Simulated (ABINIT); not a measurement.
# Beyond one shot: TlCl (Pm-3m), part 2 of 4

Wanted: G0W0 and self-consistent gaps of TlCl (Pm-3m), with the cost of the cycles.

ABINIT 10.8.3; PBE and many-body steps on it, plane waves. Known limits of the many-body steps: not at the basis limit; no spin-orbit coupling; coarse k mesh.

So far. Step 4 (G0W0): The gap on the mesh goes from 2.08 eV to 3.16 eV, a correction of +1.08 eV. Step 5 (QSGW, cycle 1): Against G0W0 in ABINIT (4×4×4 mesh, 56 bands, screening to 108.8 eV, Godby-Needs plasmon pole), the gap moves by +0.245 eV.

The database entry behind the starting cell differs from later determinations by our own check (0.1 to 0.3 % short, probably kX units), so it need not match the best structure at ambient conditions.

### Step 6. Screening, 4×4×4 mesh, 56 bands, screening to 108.8 eV

This step: RPA screening on PBE, plane waves, norm-conserving pseudopotentials.

File run.abi:

```
acell 3*1.0 Angstrom
rprim 
  3.834000000000 0.000000000000 0.000000000000
  0.000000000000 3.834000000000 0.000000000000
  0.000000000000 0.000000000000 3.834000000000
ntypat 2
znucl 81 17
natom 2
typat 1 2
xred 
  0.000000000000 0.000000000000 0.000000000000
  0.500000000000 0.500000000000 0.500000000000
pp_dirpath "pseudos"
pseudos "Tl.upf, Cl.upf"
ecut 34
ngkpt 4 4 4
nshiftk 1
shiftk 0 0 0
kptopt 1
chksymbreak 0
istwfk *1
occopt 1
irdwfk 1
optdriver 3
nband 56
ecuteps 4
inclvkb 2
awtr 1
symchi 1
gwcalctyp 28
mbpt_sciss 1.733 eV
nqptdm 1
qptdm 
  0 0 0
indata_prefix "in"
outdata_prefix "out"
tmpdata_prefix "tmp"
```

On the command line:

```
OMP_NUM_THREADS=1 mpirun -n 4 abinit run.abi > log
```

The log of the run:

```text
.Version 10.8.3 of ABINIT. v10.8.2 released Aug 2026.

 Symmetries : space group Pm -3 m (#221); Bravais cP (primitive cubic)
[... echo of the input left out ...]
== DATASET  1 ==================================================================
-   mpi_nproc: 4, omp_nthreads: 1 (-1 if OMP is not activated)

--- !DatasetInfo
iteration_state: {dtset: 1, }
dimensions: {natom: 2, nkpt: 10, mband: 56, nsppol: 1, nspinor: 1, nspden: 1, mpw: 3695, }
cutoff_energies: {ecut:  34.0, pawecutdg:  -1.0, }
electrons: {nelect:   2.80000000E+01, charge:   0.00000000E+00, occopt:   1.00000000E+00, tsmear:   1.00000000E-02, }

 SCREENING: Calculation of the susceptibility and dielectric matrices

 Based on a program developped by R.W. Godby, V. Olevano, G. Onida, and L. Reining.
 Incorporated in ABINIT by V. Olevano, G.-M. Rignanese, and M. Torrent.
.Using double precision arithmetic ; gwpc =  8

[... cell and pseudopotentials left out ...]
--------------------------------------------------------------------------------

 ==== K-mesh for the wavefunctions ====
 Number of points in the irreducible wedge :    10
[... list of points left out ...]
 Together with 48 symmetry operations and time-reversal symmetry
 yields    64 points in the full Brillouin Zone.

 ==== Q-mesh for the screening function ====
 Number of points in the irreducible wedge :    10
[... list of points left out ...]
 Together with 48 symmetry operations and time-reversal symmetry
 yields    64 points in the full Brillouin Zone.

 setmesh: FFT mesh size selected  =    25x   25x   25
          total number of points  =        15625

 vcoul_init : cutoff-mode = AUXILIARY_FUNCTION
 q-points for optical limit:   1
     1)      0.000010    0.000020    0.000030

 Dielectric matrix will be calculated only for some
 selected q points provided by the user through the input variables
 nqptdm and qptdm

- screening: taking advantage of time-reversal symmetry
- Maximum band index for partially occupied states nbvw = 14
- Remaining bands to be divided among processors   nbcw = 42
- Number of bands treated by each node ~10

 rdqps: reading QP wavefunctions of the previous step
        looking for file in_QPS
 file not found, 1st iteration initialized with KS eigenelements

 screening : performing a first self-consistency
 update of the energies in W by a scissor operator
 applying a scissor operator of [eV] :   1.733

 Number of electrons calculated from density =   28.0000; Expected =   28.0000
 average of density, n =  0.073622
 r_s =    1.4801
 omega_plasma =   26.1733 [eV]

 calculating chi0 at frequencies [eV] :
  1    0.000000E+00    0.000000E+00
  2    0.000000E+00    2.617328E+01

--------------------------------------------------------------------------------
  q-point number  1        q = ( 0.000000, 0.000000, 0.000000) [r.l.u.]
--------------------------------------------------------------------------------
[... chi0 elements left out ...]
 For q-point:  0.000010 0.000020 0.000030
  dielectric constant =   4.3858
  dielectric constant without local fields =   5.0615

  Average fulfillment of the sum rule on Im[epsilon] for q-point    1 :     50.27  [%]
[... wings left out ...]
== END DATASET(S) ==============================================================
================================================================================

 -outvars: echo values of variables after computation  --------
           etotal      0.0000000000E+00
            nband          56
             nkpt          10
          spgroup         221
 [... the other variables as echoed above ...]

 Calculation completed.
```

The job ended after 5.3 s (4 MPI ranks of Arm Neoverse V1, shared host; peak memory 0.47 GiB).

This step gave:

```yaml
eps_infinity_with_local_fields_on_this_mesh_along_the_program_s_q_direction: 4.386
the_same_without_local_fields: 5.061
plasma_frequency: 26.17 eV
plane_waves_in_the_screening_matrix: 147
```

This screening uses the functional's bands under a rigid shift, the mean opening of the cycle before.

### Step 7. Screening, 4×4×4 mesh, 56 bands, screening to 108.8 eV

This step: RPA screening on PBE from quasiparticle energies and orbitals, plane waves, norm-conserving pseudopotentials.

Changes to run.abi since step 6:

```diff
@@ -29,7 +29,15 @@
 symchi 1
+irdqps 1
 gwcalctyp 28
-mbpt_sciss 1.733 eV
-nqptdm 1
+nqptdm 9
 qptdm 
-  0 0 0
+  0.2500000000 0.0000000000 0.0000000000
+  0.5000000000 0.0000000000 0.0000000000
+  0.2500000000 0.2500000000 0.0000000000
+  0.5000000000 0.2500000000 0.0000000000
+  0.5000000000 0.5000000000 0.0000000000
+  0.2500000000 0.2500000000 0.2500000000
+  0.5000000000 0.2500000000 0.2500000000
+  0.5000000000 0.5000000000 0.2500000000
+  0.5000000000 0.5000000000 0.5000000000
 indata_prefix "in"
```

File mrgscr.stdin:

```
2
merged
q0_SCR
out_SCR
1
```

On the command line:

```
OMP_NUM_THREADS=1 mpirun -n 4 abinit run.abi > log; mrgscr < mrgscr.stdin
```

The log of the run:

```text
.Version 10.8.3 of ABINIT. v10.8.2 released Aug 2026.

 Symmetries : space group Pm -3 m (#221); Bravais cP (primitive cubic)
[... echo of the input left out ...]
== DATASET  1 ==================================================================
-   mpi_nproc: 4, omp_nthreads: 1 (-1 if OMP is not activated)

--- !DatasetInfo
iteration_state: {dtset: 1, }
dimensions: {natom: 2, nkpt: 10, mband: 56, nsppol: 1, nspinor: 1, nspden: 1, mpw: 3695, }
cutoff_energies: {ecut:  34.0, pawecutdg:  -1.0, }
[...]
q-point number  1        q = ( 0.250000, 0.000000, 0.000000) [r.l.u.]
--------------------------------------------------------------------------------
[... chi0 elements left out ...]
  Average fulfillment of the sum rule on Im[epsilon] for q-point    2 :     71.86  [%]

--------------------------------------------------------------------------------
  q-point number  2        q = ( 0.500000, 0.000000, 0.000000) [r.l.u.]
--------------------------------------------------------------------------------
[... chi0 elements left out ...]
  Average fulfillment of the sum rule on Im[epsilon] for q-point    3 :     62.75  [%]

 [... 7 further q-points ...]
```

Run time: 12 s. Hardware: 4 MPI ranks; peak memory 0.58 GiB; 47 s of CPU time.

This step gave:

| Quantity | Value |
| --- | --- |
| plasma frequency | 26.17 eV |
| plane waves in the screening matrix | 147 |

This screening reads the quasiparticle levels of the cycle before.

### Step 8. QSGW, cycle 2

The corrected levels of the last cycle go back in.

This step: QSGW on PBE, plane waves, norm-conserving pseudopotentials.

Changes to run.abi since step 7:

```diff
@@ -23,12 +23,10 @@
 irdwfk 1
-optdriver 3
+optdriver 4
 nband 56
-ecuteps 4
-inclvkb 2
-awtr 1
-symchi 1
-irdqps 1
 gwcalctyp 28
-nqptdm 9
-qptdm 
+ecutsigx 34
+symsigma 0
+nkptgw 10
+kptgw 
+  0.0000000000 0.0000000000 0.0000000000
   0.2500000000 0.0000000000 0.0000000000
@@ -42,2 +40,18 @@
   0.5000000000 0.5000000000 0.5000000000
+bdgw 
+  11 20
+  11 20
+  11 20
+  11 20
+  11 20
+  11 20
+  11 20
+  11 20
+  11 20
+  11 20
+ecuteps 4
+irdscr 1
+ppmodel 1
+irdqps 1
+rhoqpmix 0.3
 indata_prefix "in"
```

On the command line:

```
OMP_NUM_THREADS=1 mpirun -n 4 abinit run.abi > log
```

The log of the run:

```text
.Version 10.8.3 of ABINIT. v10.8.2 released Aug 2026.

 Symmetries : space group Pm -3 m (#221); Bravais cP (primitive cubic)
[... echo of the input left out ...]
== DATASET  1 ==================================================================
-   mpi_nproc: 4, omp_nthreads: 1 (-1 if OMP is not activated)

--- !DatasetInfo
iteration_state: {dtset: 1, }
dimensions: {natom: 2, nkpt: 10, mband: 56, nsppol: 1, nspinor: 1, nspden: 1, mpw: 3695, }
cutoff_energies: {ecut:  34.0, pawecutdg:  -1.0, }
[...]
.  kptgw no:  3; Maximum DeltaE = (   0.172   0.000) for band index:  9
[...]
.  kptgw no:  9; Maximum DeltaE = (  -0.146   0.000) for band index:  4
.  kptgw no: 10; Maximum DeltaE = (   0.189   0.002) for band index:  8

== END DATASET(S) ==============================================================
================================================================================

 -outvars: echo values of variables after computation  --------
           etotal      0.0000000000E+00
            nband          56
             nkpt          10
          spgroup         221
 [... the other variables as echoed above ...]

 Calculation completed.
```

The job ended after 66 s (4 MPI ranks; peak memory 1.1 GiB).

Numbers from this step:

| Property | Result |
| --- | --- |
| quasiparticle gap on the mesh | 3.683 eV |
| gap of the density functional on the mesh | 2.082 eV |
| k of the valence top | 0.5, 0, 0 |
| k of the conduction bottom | 0.5, 0, 0 |
| least direct quasiparticle gap on the computed points | 3.683 eV |

Against the cycle before, the gap moves by +0.276 eV.

### Step 9. Screening, 4×4×4 mesh, 56 bands, screening to 108.8 eV

This step: RPA screening on PBE, plane waves, norm-conserving pseudopotentials.

File run.abi:

```
acell 3*1.0 Angstrom
rprim 
  3.834000000000 0.000000000000 0.000000000000
  0.000000000000 3.834000000000 0.000000000000
  0.000000000000 0.000000000000 3.834000000000
ntypat 2
znucl 81 17
natom 2
typat 1 2
xred 
  0.000000000000 0.000000000000 0.000000000000
  0.500000000000 0.500000000000 0.500000000000
pp_dirpath "pseudos"
pseudos "Tl.upf, Cl.upf"
ecut 34
ngkpt 4 4 4
nshiftk 1
shiftk 0 0 0
kptopt 1
chksymbreak 0
istwfk *1
occopt 1
irdwfk 1
optdriver 3
nband 56
ecuteps 4
inclvkb 2
awtr 1
symchi 1
gwcalctyp 28
mbpt_sciss 2.015 eV
nqptdm 1
qptdm 
  0 0 0
indata_prefix "in"
outdata_prefix "out"
tmpdata_prefix "tmp"
```

The log of the run:

```text
.Version 10.8.3 of ABINIT. v10.8.2 released Aug 2026.

 Symmetries : space group Pm -3 m (#221); Bravais cP (primitive cubic)
[... echo of the input left out ...]
== DATASET  1 ==================================================================
-   mpi_nproc: 4, omp_nthreads: 1 (-1 if OMP is not activated)

--- !DatasetInfo
iteration_state: {dtset: 1, }
dimensions: {natom: 2, nkpt: 10, mband: 56, nsppol: 1, nspinor: 1, nspden: 1, mpw: 3695, }
cutoff_energies: {ecut:  34.0, pawecutdg:  -1.0, }
[...]
[... chi0 elements left out ...]
 For q-point:  0.000010 0.000020 0.000030
  dielectric constant =   4.2638
  dielectric constant without local fields =   4.9114

  Average fulfillment of the sum rule on Im[epsilon] for q-point    1 :     50.75  [%]
[... wings left out ...]
== END DATASET(S) ==============================================================
================================================================================

 -outvars: echo values of variables after computation  --------
           etotal      0.0000000000E+00
            nband          56
             nkpt          10
          spgroup         221
 [... the other variables as echoed above ...]

 Calculation completed.
```

Wall time 5.4 s (4 MPI ranks); peak memory 0.47 GiB.

This step gave:

```
ε∞ with local fields, on this mesh, along the program's q direction : 4.264
the same without local fields                                       : 4.911
plasma frequency                                                    : 26.17 eV
plane waves in the screening matrix                                 : 147
```

This screening uses the functional's bands under a rigid shift, the mean opening of the cycle before.

### Step 10. Screening, 4×4×4 mesh, 56 bands, screening to 108.8 eV

This step: RPA screening on PBE from quasiparticle energies and orbitals, plane waves, norm-conserving pseudopotentials.

Changes to run.abi since step 9:

```diff
@@ -29,7 +29,15 @@
 symchi 1
+irdqps 1
 gwcalctyp 28
-mbpt_sciss 2.015 eV
-nqptdm 1
+nqptdm 9
 qptdm 
-  0 0 0
+  0.2500000000 0.0000000000 0.0000000000
+  0.5000000000 0.0000000000 0.0000000000
+  0.2500000000 0.2500000000 0.0000000000
+  0.5000000000 0.2500000000 0.0000000000
+  0.5000000000 0.5000000000 0.0000000000
+  0.2500000000 0.2500000000 0.2500000000
+  0.5000000000 0.2500000000 0.2500000000
+  0.5000000000 0.5000000000 0.2500000000
+  0.5000000000 0.5000000000 0.5000000000
 indata_prefix "in"
```

mrgscr.stdin is that of step 7.

On the command line:

```
OMP_NUM_THREADS=1 mpirun -n 4 abinit run.abi > log; mrgscr < mrgscr.stdin
```

The log of the run:

```text
.Version 10.8.3 of ABINIT. v10.8.2 released Aug 2026.

 Symmetries : space group Pm -3 m (#221); Bravais cP (primitive cubic)
[... echo of the input left out ...]
== DATASET  1 ==================================================================
-   mpi_nproc: 4, omp_nthreads: 1 (-1 if OMP is not activated)

--- !DatasetInfo
iteration_state: {dtset: 1, }
dimensions: {natom: 2, nkpt: 10, mband: 56, nsppol: 1, nspinor: 1, nspden: 1, mpw: 3695, }
cutoff_energies: {ecut:  34.0, pawecutdg:  -1.0, }
[...]
q-point number  1        q = ( 0.250000, 0.000000, 0.000000) [r.l.u.]
--------------------------------------------------------------------------------
[... chi0 elements left out ...]
  Average fulfillment of the sum rule on Im[epsilon] for q-point    2 :     72.29  [%]

--------------------------------------------------------------------------------
  q-point number  2        q = ( 0.500000, 0.000000, 0.000000) [r.l.u.]
--------------------------------------------------------------------------------
[... chi0 elements left out ...]
  Average fulfillment of the sum rule on Im[epsilon] for q-point    3 :     63.05  [%]

 [... 7 further q-points ...]
```

Wall time 12 s (4 MPI ranks); peak memory 0.58 GiB.

This step gave:

```yaml
plasma_frequency: 26.17 eV
plane_waves_in_the_screening_matrix: 147
```

This screening reads the quasiparticle levels of the cycle before.

### Step 11. QSGW, cycle 3

This step: QSGW on PBE, plane waves, norm-conserving pseudopotentials.

Changes to run.abi since step 10:

```diff
@@ -23,12 +23,10 @@
 irdwfk 1
-optdriver 3
+optdriver 4
 nband 56
-ecuteps 4
-inclvkb 2
-awtr 1
-symchi 1
-irdqps 1
 gwcalctyp 28
-nqptdm 9
-qptdm 
+ecutsigx 34
+symsigma 0
+nkptgw 10
+kptgw 
+  0.0000000000 0.0000000000 0.0000000000
   0.2500000000 0.0000000000 0.0000000000
@@ -42,2 +40,18 @@
   0.5000000000 0.5000000000 0.5000000000
+bdgw 
+  11 20
+  11 20
+  11 20
+  11 20
+  11 20
+  11 20
+  11 20
+  11 20
+  11 20
+  11 20
+ecuteps 4
+irdscr 1
+ppmodel 1
+irdqps 1
+rhoqpmix 0.3
 indata_prefix "in"
```

On the command line:

```
OMP_NUM_THREADS=1 mpirun -n 4 abinit run.abi > log
```

The log of the run:

```text
.Version 10.8.3 of ABINIT. v10.8.2 released Aug 2026.

 Symmetries : space group Pm -3 m (#221); Bravais cP (primitive cubic)
[... echo of the input left out ...]
== DATASET  1 ==================================================================
-   mpi_nproc: 4, omp_nthreads: 1 (-1 if OMP is not activated)

--- !DatasetInfo
iteration_state: {dtset: 1, }
dimensions: {natom: 2, nkpt: 10, mband: 56, nsppol: 1, nspinor: 1, nspden: 1, mpw: 3695, }
cutoff_energies: {ecut:  34.0, pawecutdg:  -1.0, }
[...]
.  kptgw no:  3; Maximum DeltaE = (   0.053  -0.003) for band index: 10
[...]
.  kptgw no:  9; Maximum DeltaE = (   0.058   0.002) for band index: 10
.  kptgw no: 10; Maximum DeltaE = (  -0.034  -0.000) for band index:  4

== END DATASET(S) ==============================================================
================================================================================

 -outvars: echo values of variables after computation  --------
           etotal      0.0000000000E+00
            nband          56
             nkpt          10
          spgroup         221
 [... the other variables as echoed above ...]

 Calculation completed.
```

Run time: 65 s. Hardware: 4 MPI ranks; peak memory 1.1 GiB.

This step gave:

```yaml
quasiparticle_gap_on_the_mesh: 3.768 eV
gap_of_the_density_functional_on_the_mesh: 2.082 eV
k_of_the_valence_top: 0.5, 0, 0
k_of_the_conduction_bottom: 0.5, 0, 0
least_direct_quasiparticle_gap_on_the_computed_points: 3.768 eV
```

Against the cycle before, the gap moves by +0.085 eV.

### Step 12. Screening, 4×4×4 mesh, 56 bands, screening to 108.8 eV

This step: RPA screening on PBE, plane waves, norm-conserving pseudopotentials.

File run.abi:

```
acell 3*1.0 Angstrom
rprim 
  3.834000000000 0.000000000000 0.000000000000
  0.000000000000 3.834000000000 0.000000000000
  0.000000000000 0.000000000000 3.834000000000
ntypat 2
znucl 81 17
natom 2
typat 1 2
xred 
  0.000000000000 0.000000000000 0.000000000000
  0.500000000000 0.500000000000 0.500000000000
pp_dirpath "pseudos"
pseudos "Tl.upf, Cl.upf"
ecut 34
ngkpt 4 4 4
nshiftk 1
shiftk 0 0 0
kptopt 1
chksymbreak 0
istwfk *1
occopt 1
irdwfk 1
optdriver 3
nband 56
ecuteps 4
inclvkb 2
awtr 1
symchi 1
gwcalctyp 28
mbpt_sciss 2.096 eV
nqptdm 1
qptdm 
  0 0 0
indata_prefix "in"
outdata_prefix "out"
tmpdata_prefix "tmp"
```

The log of the run:

```text
.Version 10.8.3 of ABINIT. v10.8.2 released Aug 2026.

 Symmetries : space group Pm -3 m (#221); Bravais cP (primitive cubic)
[... echo of the input left out ...]
== DATASET  1 ==================================================================
-   mpi_nproc: 4, omp_nthreads: 1 (-1 if OMP is not activated)

--- !DatasetInfo
iteration_state: {dtset: 1, }
dimensions: {natom: 2, nkpt: 10, mband: 56, nsppol: 1, nspinor: 1, nspden: 1, mpw: 3695, }
cutoff_energies: {ecut:  34.0, pawecutdg:  -1.0, }
[...]
[... chi0 elements left out ...]
 For q-point:  0.000010 0.000020 0.000030
  dielectric constant =   4.2306
  dielectric constant without local fields =   4.8707

  Average fulfillment of the sum rule on Im[epsilon] for q-point    1 :     50.89  [%]
[... wings left out ...]
== END DATASET(S) ==============================================================
================================================================================

 -outvars: echo values of variables after computation  --------
           etotal      0.0000000000E+00
            nband          56
             nkpt          10
          spgroup         221
 [... the other variables as echoed above ...]

 Calculation completed.
```

The job ended after 5.3 s (4 MPI ranks; peak memory 0.47 GiB).

This step gave:

```yaml
eps_infinity_with_local_fields_on_this_mesh_along_the_program_s_q_direction: 4.231
the_same_without_local_fields: 4.871
plasma_frequency: 26.17 eV
plane_waves_in_the_screening_matrix: 147
```

This screening uses the functional's bands under a rigid shift, the mean opening of the cycle before.

### Step 13. Screening, 4×4×4 mesh, 56 bands, screening to 108.8 eV

This step: RPA screening on PBE from quasiparticle energies and orbitals, plane waves, norm-conserving pseudopotentials.

Changes to run.abi since step 12:

```diff
@@ -29,7 +29,15 @@
 symchi 1
+irdqps 1
 gwcalctyp 28
-mbpt_sciss 2.096 eV
-nqptdm 1
+nqptdm 9
 qptdm 
-  0 0 0
+  0.2500000000 0.0000000000 0.0000000000
+  0.5000000000 0.0000000000 0.0000000000
+  0.2500000000 0.2500000000 0.0000000000
+  0.5000000000 0.2500000000 0.0000000000
+  0.5000000000 0.5000000000 0.0000000000
+  0.2500000000 0.2500000000 0.2500000000
+  0.5000000000 0.2500000000 0.2500000000
+  0.5000000000 0.5000000000 0.2500000000
+  0.5000000000 0.5000000000 0.5000000000
 indata_prefix "in"
```

mrgscr.stdin is that of step 10.

On the command line:

```
OMP_NUM_THREADS=1 mpirun -n 4 abinit run.abi > log; mrgscr < mrgscr.stdin
```

The log of the run:

```text
.Version 10.8.3 of ABINIT. v10.8.2 released Aug 2026.

 Symmetries : space group Pm -3 m (#221); Bravais cP (primitive cubic)
[... echo of the input left out ...]
== DATASET  1 ==================================================================
-   mpi_nproc: 4, omp_nthreads: 1 (-1 if OMP is not activated)

--- !DatasetInfo
iteration_state: {dtset: 1, }
dimensions: {natom: 2, nkpt: 10, mband: 56, nsppol: 1, nspinor: 1, nspden: 1, mpw: 3695, }
cutoff_energies: {ecut:  34.0, pawecutdg:  -1.0, }
[...]
q-point number  1        q = ( 0.250000, 0.000000, 0.000000) [r.l.u.]
--------------------------------------------------------------------------------
[... chi0 elements left out ...]
  Average fulfillment of the sum rule on Im[epsilon] for q-point    2 :     72.43  [%]

--------------------------------------------------------------------------------
  q-point number  2        q = ( 0.500000, 0.000000, 0.000000) [r.l.u.]
--------------------------------------------------------------------------------
[... chi0 elements left out ...]
  Average fulfillment of the sum rule on Im[epsilon] for q-point    3 :     63.15  [%]

 [... 7 further q-points ...]
```

Run time: 12 s. Hardware: 4 MPI ranks; peak memory 0.58 GiB; 48 s of CPU time.

This step gave:

- plasma frequency: 26.17 eV
- plane waves in the screening matrix: 147

This screening reads the quasiparticle levels of the cycle before.

[end of part 2 of 4]

[Paths, hosts, dates, memory and timing lines, banners, echoed tables and standing remarks are left out of the program output.]

[Logs are printed without paths, hosts, clocks, repeated set-up lines and the standing remarks that a program may print on its own settings, such as how far it seeks lower states.]

[Runs of the session that timed out or met a known fault of the program may be left out.]

[Hosts, paths, dates, database ids (printed as entryN), source tags and the programs' standing remarks are cut or masked in the printed files.]

[G0W0 gaps are taken among the corrected bands and points alone; a level outside them can change the order at an edge.]

[Where the unnamed code stands beside ABINIT at settings called matched, ABINIT's density can come from a denser mesh and the files from another edition; pairs whose starting gaps differed by over 0.03 eV were left out, so agreement reads better than it is.]
